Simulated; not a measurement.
# Ca_Ge (site 2) in CaGe2O5 (C2/c): charge-transition levels and formation energies

Charge states of Ca_Ge (site 2) in CaGe2O5 (C2/c), set against the band edges. Model: a cell of 64 host atoms with 1 Ge taken out and 1 Ca put in.

Calculated with an electronic-structure code; place-levels on PBEsol runs: charge-transition levels and formation energies with image-charge correction and potential alignment at the atomic sites.

Report form: the programs' logs are mostly left out.

### Step 1. Set-up

The cell holds 64 atoms: 9 Ca, 15 Ge and 40 O. Cell: a = 11.179 Å, b = 7.403 Å, c = 10.975 Å, α = 72.0°, β = 61.0°, γ = 69.0°. It derives from CaGe2O5 (space group C2/c). Nearest the centre at fractional (0.783, 0.467, 0.533): Ca12 at 0.00 Å, O39 at 1.76 Å, O36 at 1.76 Å, O48 at 1.76 Å, O44 at 1.76 Å, Ca8 at 3.13 Å, O63 at 3.25 Å, O59 at 3.25 Å.

Known beforehand: the electronic dielectric constant, principal values (3.73, 3.96, 3.98), and the static one, principal values (11.68, 12.05, 13.18), computed on the host (DFPT, PBEsol).

The cell's shortest repeat is 7.4 Å.

### Step 2. Charge states

Levels follow from differences of total energies between charge states, each relaxed by itself.

Random displacements of about 0.03 Å break the site symmetry at the start, so that the relaxation can reach a distorted minimum if there is one. Forces are taken at one point at (¼, ¼, ¼). The cell holds 2 electrons more than the neutral one, with a uniform background that keeps it neutral on the whole.

One state's input; the others differ in charge, spin, start and seed, and in occupations where the table says so.

Input file qm2.relax/input.yaml:

```yaml
crystal:
  lattice:
    - [-2.72254084, 8.79742595, 6.33810309]
    - [3.8389234, 0.0, 6.33011158]
    - [6.56146424, 8.79742595, -0.00799151]
  atoms:
    - { symbol: Ca, position: [0.03970575, 0.71029425, 0.28970575] }
    - { symbol: Ca, position: [0.03970575, 0.71029425, 0.78970575] }
[... 1 atom line left out ...]
    - { symbol: Ca, position: [0.53970575, 0.21029425, 0.78970575] }
[... 1 atom line left out ...]
    - { symbol: Ca, position: [0.46029425, 0.78970575, 0.71029425] }
    - { symbol: Ca, position: [0.96029425, 0.28970575, 0.21029425] }
    - { symbol: Ca, position: [0.96029425, 0.28970575, 0.71029425] }
[... 3 atom lines left out ...]
    - { symbol: Ge, position: [0.78254757, 0.46745243, 0.53254757] }
[... 5 atom lines left out ...]
    - { symbol: Ge, position: [0.0, 0.0, 0.5] }
[... 1 atom line left out ...]
    - { symbol: Ge, position: [0.5, 0.5, 0.5] }
[... 2 atom lines left out ...]
    - { symbol: Ge, position: [0.75, 0.75, 0.25] }
    - { symbol: Ge, position: [0.75, 0.75, 0.75] }
[... 11 atom lines left out ...]
    - { symbol: O, position: [0.59829619, 0.50304504, 0.60412863] }
[... 2 atom lines left out ...]
    - { symbol: O, position: [0.85412863, 0.54453013, 0.34829619] }
[... 4 atom lines left out ...]
    - { symbol: O, position: [0.85253087, 0.21884899, 0.58873145] }
[... 3 atom lines left out ...]
    - { symbol: O, position: [0.83873145, 0.58988869, 0.60253087] }
[... 4 atom lines left out ...]
    - { symbol: O, position: [0.08943503, 0.16056497, 0.33943503] }
[... 1 atom line left out ...]
    - { symbol: O, position: [0.58943503, 0.66056497, 0.33943503] }
    - { symbol: O, position: [0.58943503, 0.66056497, 0.83943503] }
    - { symbol: O, position: [0.16126855, 0.41011131, 0.39746913] }
[... 1 atom line left out ...]
    - { symbol: O, position: [0.66126855, 0.91011131, 0.39746913] }
[... 3 atom lines left out ...]
    - { symbol: O, position: [0.64746913, 0.28115101, 0.41126855] }
    - { symbol: O, position: [0.64746913, 0.28115101, 0.91126855] }
  supercell: [1, 1, 1]
  defects: [{ substitution: { at: 11, symbol: Ca } }]
total_charge: -2
basis:
  ecutwfc: 420
  xc_grid: 2
hamiltonian:
  xc: pbesol
kpoints:
  mp_grid: { grid: [1, 1, 1], shift: [0.25, 0.25, 0.25] }
scf:
  occupations: { method: fixed }
  max_iter: 100
output:
  forces: true
  charged_corrections:
    epsilon: [[3.75, 0.0, 0.06], [0.0, 3.98, 0.0], [0.06, 0.0, 3.94]]
    static_epsilon: [[13.06, 0.0, -0.34], [0.0, 11.68, 0.0], [-0.34, 0.0, 12.17]]
relax:
  f_tol: 0.03
  max_steps: 80
  random_displacement: { amplitude: 0.03, seed: 3866 }
checkpoint:
  write: "../qm2.relax.run"
  compress: false
  write_wavefunctions: true
  write_every: 100000
```

Run with:

```sh
$ dft run input.yaml --threads 4 --pin off --max-ram 6594MiB --backend cpu --events-out ev --progress --plain --runs-dir out
```

Defect states can disperse in a cell of this size, so the energy is taken again at a 2×2×2 shifted mesh, on the relaxed structure.

The run of this state that the levels use, under PBEsol:

Input file qm2.point/input.yaml:

```yaml
crystal:
  checkpoint: "../qm2.relax.run"
  host: checkpoint
total_charge: -2
basis:
  ecutwfc: 420
  xc_grid: 2
hamiltonian:
  xc: pbesol
kpoints:
  mp_grid: { grid: [2, 2, 2], shift: [0.5, 0.5, 0.5] }
scf:
  occupations: { method: fermi_dirac, width: 0.01 }
  max_iter: 100
output:
  forces: true
  eigenvalues: true
  charged_corrections:
    epsilon: [[3.75, 0.0, 0.06], [0.0, 3.98, 0.0], [0.06, 0.0, 3.94]]
    static_epsilon: [[13.06, 0.0, -0.34], [0.0, 11.68, 0.0], [-0.34, 0.0, 12.17]]
    defect_position: [0.782545, 0.467455, 0.532545]
  eigenstates: { localisation: true }
  populations: true
  band_densities: [{ bands: [v1, v1] }, { bands: [c1, c1] }]
  write_density: true
  write_potential: true
  volumetric_format: npy
  elf: true
checkpoint:
  read: "../qm2.relax.run"
  write: "../qm2.point.run"
  compress: false
  write_wavefunctions: false
  write_every: 100000
```

Relaxations under PBEsol at one point at (¼, ¼, ¼); times on 4 threads of Arm Neoverse V2, shared host:

| charge | moment (μB) | occupations | outcome | steps | largest displacement against the far atoms (Å) | time |
| --- | --- | --- | --- | --- | --- | --- |
| −2 | 0 | fixed | converged | 6 | 0.44 | 66 s |
| −1 | 1 | fixed | converged | 9 | 0.44 | 3.9 min |
| 0 | 0 | fixed | converged | 15 | 0.89 | 2.8 min |

Single points under PBEsol at a 2×2×2 shifted mesh; times on 4 threads of Arm Neoverse V2, shared host:

| charge | moment (μB) | occupations | outcome | time |
| --- | --- | --- | --- | --- |
| −2 | 0 | fermi-dirac | converged | 72 s |
| −1 | 1 | fermi-dirac | converged | 2.6 min |
| 0 | 0 | fermi-dirac | converged | 78 s |

Distances (Å) from Ca12 to the nearest atoms after relaxation with PBEsol:

| charge | moment (μB) | 1. | 2. | 3. | 4. | 5. | 6. |
| --- | --- | --- | --- | --- | --- | --- | --- |
| −2 | 0 | O 2.05 | O 2.06 | O 2.08 | O 2.08 | O 3.06 | O 3.12 |
| −1 | 1 | O 2.05 | O 2.06 | O 2.10 | O 2.11 | O 3.11 | Ca 3.14 |
| 0 | 0 | O 2.06 | O 2.08 | O 2.17 | O 2.23 | O 3.01 | Ca 3.05 |

### Step 3. place-levels, PBEsol

A charged cell interacts with its images and the background, and its potential has another zero than the host's. place-levels removes the first by a point-charge model, screened by the static dielectric constant since the ions have relaxed around the charge, and the second by comparing potentials at atoms far from the defect.

The host is a run of the defect-free crystal in the same cutoffs, grids and k-points, so that basis and sampling errors cancel in part in the differences. Chemical potentials are energies per atom of Ge (diamond) and Ca (fcc), run with the same functional and cutoff.

Input file levels.point.yaml:

```yaml
host:
  run: host.point.run
states: [qm2.point.run, qm1_M1.point.run, q0.point.run]
geometry_from:
  qm2.point.run: qm2.relax.run
  qm1_M1.point.run: qm1_M1.relax.run
  q0.point.run: q0.relax.run
  host.point.run: host.relax.run
chemical_potentials:
  Ge:
    energy: -4253.496485
    dataset: <sha256 of the dataset>
  Ca:
    energy: -1793.730512
    dataset: <sha256 of the dataset>
```

Run with:

```sh
$ dft place-levels levels.point.yaml -- --threads 4 --pin off --max-ram 6594MiB
```

The job ended after 8.2 min (4 threads of Arm Neoverse V2, shared host).

Levels between the charges placed, in eV above the valence top:

|  | gap (eV) | (0/−1) | (−1/−2) |
| --- | --- | --- | --- |
| PBEsol | 2.70 | 0.98 | 1.28 |

Corrections by state:

| charge | moment (μB) | image terms and alignment (eV) | band filling (eV) | ε used | over the lowest of its charge, as the program ranks them, band filling apart (eV) |
| --- | --- | --- | --- | --- | --- |
| 0 | 0.0 | 0.000 | - | - | 0.000 |
| −1 | 1.0 | 0.178 | - | principal values (11.68, 12.05, 13.18) | 0.000 |
| −2 | 0.0 | 0.654 | - | principal values (11.68, 12.05, 13.18) | 0.000 |

From the program's caveats on the states, each cut to its opening words:

- charge 0: its alignment with the host at atomic sites is doubtful: the mean over the far sites moves by -0.1884 eV from their farther parts to their nearer, more than [...]
- charge 0: the far atoms show a dipole or second moment of the defect's charge, for which the correction takes or leaves out 0.39 eV: further moments aren't read, and the [...]
- charge −1 (1 μB), −2: how wide its charge is, is not read beside other atoms or cores, and a band state would take no correction
- charge −1 (1 μB): its moments differ from the host's by 1.0 Bohr magnetons in all (their sizes sum to 1.0), and by over 0.25 at 2 of the sites, 1 far from the defect: check that [...]
- charge −1 (1 μB): its displacements don't fall off away from the defect: farther atoms stand 0.026 Å off the host's places
- charge −2: its alignment with the host at atomic sites is doubtful: the mean over the far sites moves by +0.0679 eV from their farther parts to their nearer, more than [...]
- charge −2: its displacements don't fall off away from the defect: farther atoms stand 0.04 Å off the host's places

Chemical potentials of the elements' reference phases, run alike. Formation energies (elemental references), with the Fermi level at the valence top and at the conduction bottom (gap 2.70 eV):

| charge | at valence top (eV) | at conduction bottom (eV) | correction included (eV) |
| --- | --- | --- | --- |
| 0 | 2.46 | 2.46 | 0.00 |
| −1 | 3.44 | 0.75 | 0.18 |
| −2 | 4.72 | -0.67 | 0.65 |

Fermi level (eV), lowest formation energy (eV) and a bar from the least value:
```
     0.00       2.46 ##############################
     0.24       2.46 ##############################
     0.49       2.46 ##############################
     0.73       2.46 ##############################
     0.98       2.46 ##############################
     1.22       2.22 ############################
     1.47       1.78 #######################
     1.72       1.29 ###################
     1.96       0.80 ##############
     2.21       0.31 #########
     2.45      -0.18 #####
     2.70      -0.67
```

The lowest state changes at 0.98 eV (0/−1) and 1.28 eV (−1/−2) above the valence top. The formation energy turns negative for some Fermi levels (elemental references), which would push the Fermi level away from there.

### Step 4. Effect of the sampling

The relaxations' own energies give the levels at their sampling, for comparison.

Input file levels.relax_mesh.yaml:

```yaml
host:
  run: host.relax.run
states: [qm2.relax.run, qm1_M1.relax.run, q0.relax.run]
chemical_potentials:
  Ge:
    energy: -4253.496485
    dataset: <sha256 of the dataset>
  Ca:
    energy: -1793.730512
    dataset: <sha256 of the dataset>
```

Run with:

```sh
$ dft place-levels levels.relax_mesh.yaml -- --threads 4 --pin off --max-ram 6594MiB
```

It took 7.8 min on 4 threads.

Levels between neighbouring charges, in eV above the valence top:

|  | gap (eV) | (0/−1) | (−1/−2) |
| --- | --- | --- | --- |
| one point at (¼, ¼, ¼) | 2.70 | 0.97 | 1.27 |
| a 2×2×2 shifted mesh | 2.70 | 0.98 | 1.28 |

Going from one point at (¼, ¼, ¼) to a 2×2×2 shifted mesh moves the levels that carry no band-filling term by up to 0.01 eV and formation energies against the elements by up to 0.04 eV.

### Step 5. A changed set-up

In this try the input is made faulty on purpose, to show what that does.

A choice is tested by changing it alone.

levels.try0.yaml is levels.point.yaml with these lines changed:

```diff
+epsilon:
+  - [3.75, 0.0, 0.06]
+  - [0.0, 3.98, 0.0]
+  - [0.06, 0.0, 3.94]
+static_epsilon:
+  - [3.75, 0.0, 0.06]
+  - [0.0, 3.98, 0.0]
+  - [0.06, 0.0, 3.94]
```

Run with:

```sh
$ dft place-levels levels.try0.yaml -- --threads 4 --pin off --max-ram 6594MiB
```

Run time: 0.4 s. Hardware: 4 threads of Arm Neoverse V2, shared host.

The change: the electronic dielectric constant for relaxed ions.

Levels in eV above the valence top; the changed ones are not the defect's:

|  | gap (eV) | (0/−1) | (−1/−2) |
| --- | --- | --- | --- |
| changed | 2.70 | 1.25 | 2.05 |
| as set up | 2.70 | 0.98 | 1.28 |

The largest shift is 0.78 eV.

### Step 6. What a wrong or other choice does

The levels are placed again with one choice changed, to see how much they rest on it.

levels.try1.yaml is levels.point.yaml with these lines changed:

```diff
+epsilon: 5.17
+static_epsilon: 16.34
```

Run with:

```sh
$ dft place-levels levels.try1.yaml -- --threads 4 --pin off --max-ram 6594MiB
```

Run time: 0.42 s. Hardware: 4 threads of Arm Neoverse V2, shared host.

The change: dielectric constants a third too high.

Levels in eV above the valence top; the changed ones are not the defect's:

|  | gap (eV) | (0/−1) | (−1/−2) |
| --- | --- | --- | --- |
| changed | 2.70 | 0.95 | 1.16 |
| as set up | 2.70 | 0.98 | 1.28 |

The largest shift is 0.11 eV.

### Step 7. Results

| Property | Result |
| --- | --- |
| gap of the host | 2.70 eV (PBEsol) |
| level (0/minus 1) | 0.98 eV above the valence top |
| level (minus 1/minus 2) | 1.28 eV above the valence top |
| lowest of the charges placed, just above the valence top (0.02 eV) | 0 |
| lowest of the charges placed, just below the conduction bottom (0.02 eV) | −2 |
| lowest formation energy at mid-gap of the charges run, elemental references | 2.02 eV |

**Reading.** Of the charges placed (−2, −1 and 0), the lowest changes at 0.98 eV (0/−1) and 1.28 eV (−1/−2) above the valence top, in a gap of 2.70 eV. Charges above 0 and below −2 were not placed, so these runs say nothing of levels that involve them. States placed: 0 at 0 μB; −1 at 1 μB; −2 at 0 μB. Other spin states or structures, where not listed, weren't placed. Going from one point at (¼, ¼, ¼) to a 2×2×2 shifted mesh moves the levels that carry no band-filling term by up to 0.01 eV and formation energies against the elements by up to 0.04 eV. The program doubts the alignment of potentials for at least one state, a sign that the cell is small. What this leaves open: the images are only 7.4 Å apart; PBEsol makes the gap too small and tends to spread out bound carriers; where a gas molecule sets a chemical potential or the host's formation energy, its binding is uncorrected.

[Logs are printed without paths, hosts, clocks, repeated set-up lines and the standing remarks that a program may print on its own settings, such as how far it seeks lower states.]

[Hosts, paths, dates, database ids (printed as entryN), source tags and the programs' standing remarks are cut or masked in the printed files.]

[Where a table of states has a column of steps, it counts the stored structures, which are thinned; the runs took as many ionic steps or more.]

[A defect's name tells the site on which it was built; relaxed atoms can leave that site.]

[For some hosts the program warned that the k-mesh of the response run may be too coarse for force constants and the static dielectric constant; such warnings are not shown here.]
